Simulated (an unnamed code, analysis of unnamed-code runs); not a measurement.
# Where Ir_W puts its levels in the gap of Na2WO4 (Fd-3m)

Charge states of Ir_W in Na2WO4 (Fd-3m), set against the band edges. Model: a cell of 56 host atoms with 1 W taken out and 1 Ir put in.

Method: place-levels on PBEsol runs: charge-transition levels and formation energies with image-charge correction and potential alignment at the atomic sites; PAW set soft_1, in the unnamed code.

## (1) Starting point

The cell holds 56 atoms: 16 Na, 7 W, 1 Ir and 32 O. Cell: a = 9.109 Å, b = 9.109 Å, c = 9.109 Å, α = 90.0°, β = 90.0°, γ = 90.0°. It derives from Na2WO4 (space group Fd-3m). Nearest the centre at fractional (0.500, 0.500, 0.500): Ir24 at 0.00 Å, O53 at 1.79 Å, O52 at 1.79 Å, O47 at 1.79 Å, O42 at 1.79 Å, O26 at 3.75 Å, O29 at 3.75 Å, O31 at 3.75 Å.

Screening for the image-charge correction: ε∞ = 2.86, ε0 = 6.10, from a response run on this crystal (DFPT, PBEsol) at that run's own cell.

The cell's shortest repeat is 9.1 Å.

## (2) What was run first

A transition level is the Fermi level at which two charge states cost the same, so each charge needs its own total energy, at its own relaxed structure.

Random displacements of about 0.05 Å break the site symmetry at the start, so that the relaxation can reach a distorted minimum if there is one. Forces are taken at the zone centre alone. The cell holds 2 electrons more than the neutral one, with a uniform background that keeps it neutral on the whole. The electron count is odd, so at least one spin is unpaired; this run locks the moment at 1 μB.

The sampling was tested on the host first: at the k-points planned (1x1x1 Gamma-centred) its energy lies 0.003 eV an atom from the dense-mesh value, under the bound of 0.02 eV set for this test; that bounds the host's error, not the defect's.

One of the inputs; charge, spin and start change from state to state.

Input file qm2_M1.relax_smeared/input.yaml:

```yaml
crystal:
  lattice:
    - [9.10882359, 0.0, 0.0]
    - [0.0, 9.10882359, 0.0]
    - [0.0, 0.0, 9.10882359]
  atoms:
    - { symbol: Na, position: [0.125, 0.375, 0.375] }
    - { symbol: Na, position: [0.125, 0.875, 0.875] }
[... 1 atom line left out ...]
    - { symbol: Na, position: [0.625, 0.875, 0.375] }
[... 3 atom lines left out ...]
    - { symbol: Na, position: [0.875, 0.625, 0.375] }
[... 15 atom lines left out ...]
    - { symbol: Ir, position: [0.5, 0.5, 0.5] }
    - { symbol: O, position: [0.36327612, 0.13672388, 0.63672388] }
    - { symbol: O, position: [0.36327612, 0.63672388, 0.13672388] }
[... 1 atom line left out ...]
    - { symbol: O, position: [0.86327612, 0.63672388, 0.63672388] }
    - { symbol: O, position: [0.13672388, 0.36327612, 0.63672388] }
[... 1 atom line left out ...]
    - { symbol: O, position: [0.63672388, 0.36327612, 0.13672388] }
    - { symbol: O, position: [0.63672388, 0.86327612, 0.63672388] }
[... 1 atom line left out ...]
    - { symbol: O, position: [0.13672388, 0.63672388, 0.36327612] }
    - { symbol: O, position: [0.63672388, 0.13672388, 0.36327612] }
    - { symbol: O, position: [0.63672388, 0.63672388, 0.86327612] }
    - { symbol: O, position: [0.36327612, 0.36327612, 0.86327612] }
    - { symbol: O, position: [0.36327612, 0.86327612, 0.36327612] }
    - { symbol: O, position: [0.86327612, 0.36327612, 0.36327612] }
[... 2 atom lines left out ...]
    - { symbol: O, position: [0.38672388, 0.61327612, 0.61327612] }
[... 4 atom lines left out ...]
    - { symbol: O, position: [0.61327612, 0.38672388, 0.61327612] }
[... 4 atom lines left out ...]
    - { symbol: O, position: [0.61327612, 0.61327612, 0.38672388] }
    - { symbol: O, position: [0.38672388, 0.38672388, 0.38672388] }
[... 2 atom lines left out ...]
    - { symbol: O, position: [0.88672388, 0.88672388, 0.38672388] }
  host:
    repeats: [1, 1, 1]
    atoms:
      - { symbol: Na, position: [0.125, 0.375, 0.375] }
      - { symbol: Na, position: [0.125, 0.875, 0.875] }
      # ... 54 more atoms of the perfect host
total_charge: -2
basis:
  ecutwfc: 420
  xc_grid: 2
hamiltonian:
  xc: pbesol
  pseudopotentials: { kind: paw, paw: { folder: soft_1 }, xc_functional: pbe }
kpoints:
  mp_grid: { grid: [1, 1, 1] }
magnetization:
  spin_polarized: true
  initial_magnetization: 1
  spin_locking: { lock_magnetization: hard }
scf:
  occupations: { method: fermi_dirac, width: 0.01 }
  max_iter: 100
output:
  forces: true
  charged_corrections:
    epsilon: 2.86
    static_epsilon: 6.1
    defect_position: [0.5, 0.5, 0.5]
relax:
  f_tol: 0.01
  max_steps: 80
  random_displacement: { amplitude: 0.05, seed: 9294 }
checkpoint:
  write: "../qm2_M1.relax_smeared.run"
  compress: false
  write_wavefunctions: true
  write_every: 100000
```

On the command line:

```sh
dft run input.yaml --threads 4 --pin off --max-ram 11304MiB --backend cpu --events-out ev --progress --plain --runs-dir out
```

The run of this state that the levels use, under PBEsol:

Input file qm2_M1.point/input.yaml:

```yaml
crystal:
  checkpoint: "../qm2_M1.relax_smeared.run"
  host: checkpoint
total_charge: -2
basis:
  ecutwfc: 420
  xc_grid: 2
hamiltonian:
  xc: pbesol
  pseudopotentials: { kind: paw, paw: { folder: soft_1 }, xc_functional: pbe }
kpoints:
  mp_grid: { grid: [1, 1, 1] }
magnetization:
  spin_polarized: true
  initial_magnetization: 1
  spin_locking: { lock_magnetization: hard }
scf:
  occupations: { method: fermi_dirac, width: 0.01 }
  max_iter: 100
output:
  forces: true
  eigenvalues: true
  charged_corrections:
    epsilon: 2.86
    static_epsilon: 6.1
    defect_position: [0.5, 0.5, 0.5]
  eigenstates: { localisation: true }
  populations: true
  efg: {}
  band_densities: [{ bands: [v1, v1] }, { bands: [c1, c1] }]
  write_density: true
  write_potential: true
  volumetric_format: npy
  elf: true
checkpoint:
  read: "../qm2_M1.relax_smeared.run"
  write: "../qm2_M1.point.run"
  compress: false
  write_wavefunctions: false
  write_every: 100000
```

Relaxations under PBEsol at the zone centre alone; times on 4 threads of Arm Neoverse V1, shared host:

```csv
charge,moment (μB),occupations,outcome,steps,largest displacement against the far atoms (Å),time
−2,1,fermi-dirac,converged,17,0.42,3.4 min
−1,0,fermi-dirac,converged,5,0.08,32 s
```

Single points under PBEsol at the zone centre alone; times on 4 threads of Arm Neoverse V1, shared host:

```csv
charge,moment (μB),occupations,outcome,time
−2,1,fermi-dirac,converged,19 s
−1,0,fermi-dirac,converged,5.9 s
```

Distances (Å) from Ir24 to the nearest atoms after relaxation with PBEsol:

```csv
charge,moment (μB),1.,2.,3.,4.,5.,6.
−2,1,O 1.85,O 1.85,O 1.85,O 2.13,W 3.37,O 3.42
−1,0,O 1.86,O 1.86,O 1.86,O 1.86,Na 3.72,Na 3.72
```

## (3) place-levels, PBEsol

A charged cell interacts with its images and the background, and its potential has another zero than the host's. place-levels removes the first by a point-charge model, screened by the static dielectric constant since the ions have relaxed around the charge, and the second by comparing potentials at atoms far from the defect.

The host is a run of the defect-free crystal in the same cutoffs, grids and k-points, so that basis and sampling errors cancel in part in the differences. Its band edges come from a run of the primitive cell that searches the zone for them. Chemical potentials are energies per atom of W (bcc) and Ir (fcc), run with the same functional and cutoff.

Input file levels.point.yaml:

```yaml
host:
  run: host.point.run
  levels_from: { run: edges.point.run }
states: [qm2_M1.point.run, qm1.point.run]
geometry_from:
  qm2_M1.point.run: qm2_M1.relax_smeared.run
  qm1.point.run: qm1.relax_smeared.run
  host.point.run: host.relax.run
chemical_potentials:
  W:
    energy: -10257.581744
    dataset: <sha256 of the dataset>
  Ir:
    energy: -11800.445807
    dataset: <sha256 of the dataset>
epsilon: 2.86
static_epsilon: 6.1
vertical:
  - { from: qm2_M1.point.run, to: qm2_M1.point_neutral.run }
  - { from: qm1.point.run, to: qm1.point_neutral.run }
```

On the command line:

```sh
dft place-levels levels.point.yaml -- --threads 4 --pin off --max-ram 11304MiB
```

Numbers of over 12 decimals in the logs are rounded to 6 here.

What it wrote:

```text
[... repeated set-up lines and file paths are left out, and long positions are rounded to six places ...]
(-1/-2) 5.265 eV above the valence edge, in the conduction band
formation energy of charge -1: +11.978 eV with the Fermi level at the valence edge
formation energy of charge -2: +17.243 eV with the Fermi level at the valence edge
vertical -2 to 0: no energy, since no alignment is typed
  the change from vertical[0].from (qm2_M1.point.run) to vertical[0].to (qm2_M1.point_neutral.run): by its potential at epsilon 2.86 it stands at 0.525 0.525 0.524, with an rms radius of about 2.2 Å (1.3 1.3 1.3 Å across the planes of the cell's vectors); [...]
vertical -1 to 0: no energy, since no alignment is typed
  the change from vertical[1].from (qm1.point.run) to vertical[1].to (qm1.point_neutral.run): by its potential at epsilon 2.86 it stands at 0.500 0.500 0.500, with an rms radius of about 1.6 Å (0.9 0.9 0.9 Å across the planes of the cell's vectors); [...]
  edges by pbesol of host.levels_from (edges.point.run), its mesh sampled to repeats of 32.20 Å (the valence edge -0.005 eV and the conduction edge -0.003 eV from those of the host's own run), gap 4.977 eV; the host is sampled to repeats of 9.11 Å
  the defect's cells are sampled to repeats of 9.11 Å, like sampling
  charge -1: -125188.0192 eV with its correction of +0.346 eV, at epsilon 6.1, aligned at sites: +0.0221 eV, mean over 23 atomic sites at or beyond 4.55 Å from the defect at [0.5000, 0.5000, 0.5000], with +0.000000 for the charge's moments and without [...]
  charge -2: -125178.4872 eV with its correction of +1.384 eV, at epsilon 6.1, aligned at sites: +0.0435 eV, mean over 23 atomic sites at or beyond 4.55 Å from the defect at [0.5000, 0.5000, 0.5000], with +0.000000 for the charge's moments and without [...]
  of states[1] (qm1.point.run): its only k-point is the zone centre, where a defect's energies can be off by tenths of an eV or more: see "From the zone centre to a mesh" in the quickstart; [...]
  of states[0] (qm2_M1.point.run): it parts from the run that its charge is read beside by 2 carriers, of which the mean alone is read, by its potential at epsilon 2.86, taken for that of held ions (one typed too small widens it): that is narrow, but one of [...]
  of vertical[0].from (qm2_M1.point.run): its only k-point is the zone centre, where a defect's energies can be off by tenths of an eV or more: see "From the zone centre to a mesh" in the quickstart; [...]
  vertical[0].to (qm2_M1.point_neutral.run): levels filled in part (TS 0.014 eV): its energy is of no whole electron's
  of vertical[0].to (qm2_M1.point_neutral.run): its only k-point is the zone centre, where a defect's energies can be off by tenths of an eV or more: see "From the zone centre to a mesh" in the quickstart; [...]
  of vertical[1].from (qm1.point.run): its only k-point is the zone centre, where a defect's energies can be off by tenths of an eV or more: see "From the zone centre to a mesh" in the quickstart; [...]
  vertical[1].to (qm1.point_neutral.run): levels filled in part (TS 0.014 eV): its energy is of no whole electron's
  of vertical[1].to (qm1.point_neutral.run): its only k-point is the zone centre, where a defect's energies can be off by tenths of an eV or more: see "From the zone centre to a mesh" in the quickstart; [...]
```

It took 0.35 s on 4 threads of Arm Neoverse V1, shared host.

Levels between the charges placed, in eV above the valence top:

```csv
,gap (eV),(−1/−2)
PBEsol,4.98,5.27
```

Corrections by state:

```csv
charge,moment (μB),image terms and alignment (eV),band filling (eV),ε used,"over the lowest of its charge, as the program ranks them, band filling apart (eV)"
−1,0.0,0.346,-,6.10,0.000
−2,1.0,1.384,-,6.10,0.000
```

The charged structures listed were also run neutral, and place-levels reads from each pair, by the potential or the spins, how wide the charge is by which they differ; that can be the carrier of either run.

```csv
charge,rms radius (Å),spread where it is widest against the cell (Å),wide from (Å),reading
−1,1.6,0.94,1.58,narrow
−2,2.2,1.28,1.58,narrow
```

The neutral runs of these pairs need not share the spin of the lowest neutral state, and very wide values only mean spread over the cell.

From the program's caveats on the states, each cut to its opening words:

- charge −1, −2 (1 μB): its only k-point is the zone centre, where a defect's energies can be off by tenths of an eV or more
- charge −1: its displacements don't fall off away from the defect: farther atoms stand 0.024 Å off the host's places
- charge −2 (1 μB): it parts from the run that its charge is read beside by 2 carriers, of which the mean alone is read, by its potential at epsilon 2.86, taken for that of held [...]
- charge −2 (1 μB): its alignment with the host at atomic sites is doubtful: the mean over the far sites moves by -0.1563 eV from their farther parts to their nearer, more than [...]
- charge −2 (1 μB): its displacements don't fall off away from the defect: farther atoms stand 0.075 Å off the host's places
- charge −2 (1 μB): flagged: stability check not made

Formation energies (eV), elemental references (Δμ(W) = 0.00 eV, Δμ(Ir) = 0.00 eV):

```csv
charge,Fermi level at the valence top,at the conduction bottom
−1,11.98,7.00
−2,17.24,7.29
```

## (4) Results

| Property | Result |
| --- | --- |
| gap of the host | 4.98 eV (PBEsol) |
| level (minus 1/minus 2) | 5.27 eV above the valence top, past the conduction bottom |
| lowest of the charges placed, just above the valence top (0.02 eV) | −1 |
| lowest of the charges placed, just below the conduction bottom (0.02 eV) | −1 |
| lowest formation energy at mid-gap of the charges run, elemental references | 9.49 eV |

What this shows: Of the charges placed (−2 and −1), −1 is the lowest from 0.02 eV above the valence top to 0.02 eV below the conduction bottom, a gap of 4.98 eV. Charges above −1 were not placed, so these runs say nothing of levels that involve them. States placed: −1 at 0 μB; −2 at 1 μB. Other spin states or structures, where not listed, weren't placed. Ir is taken at its element; compounds, which aren't counted here, bound the chemical potentials and would shift these formation energies. The program doubts the alignment of potentials for at least one state, a sign that the cell is small. Limits: sampling at the zone centre alone can move energies of charged and open-shell states by tenths of an eV or more in cells of this size; PBEsol makes the gap too small and tends to spread out bound carriers; where a gas molecule sets a chemical potential or the host's formation energy, its binding is uncorrected; spin–orbit coupling, which can matter with heavy atoms, is left out.

[Logs are printed without paths, hosts, clocks, repeated set-up lines and the standing remarks that a program may print on its own settings, such as how far it seeks lower states.]

[Hosts, paths, dates, database ids (printed as entryN), source tags and the programs' standing remarks are cut or masked in the printed files.]

[Where a table of states has a column of steps, it counts the stored structures, which are thinned; the runs took as many ionic steps or more.]

[A defect's name tells the site on which it was built; relaxed atoms can leave that site.]

[For some hosts the program warned that the k-mesh of the response run may be too coarse for force constants and the static dielectric constant; such warnings are not shown here.]
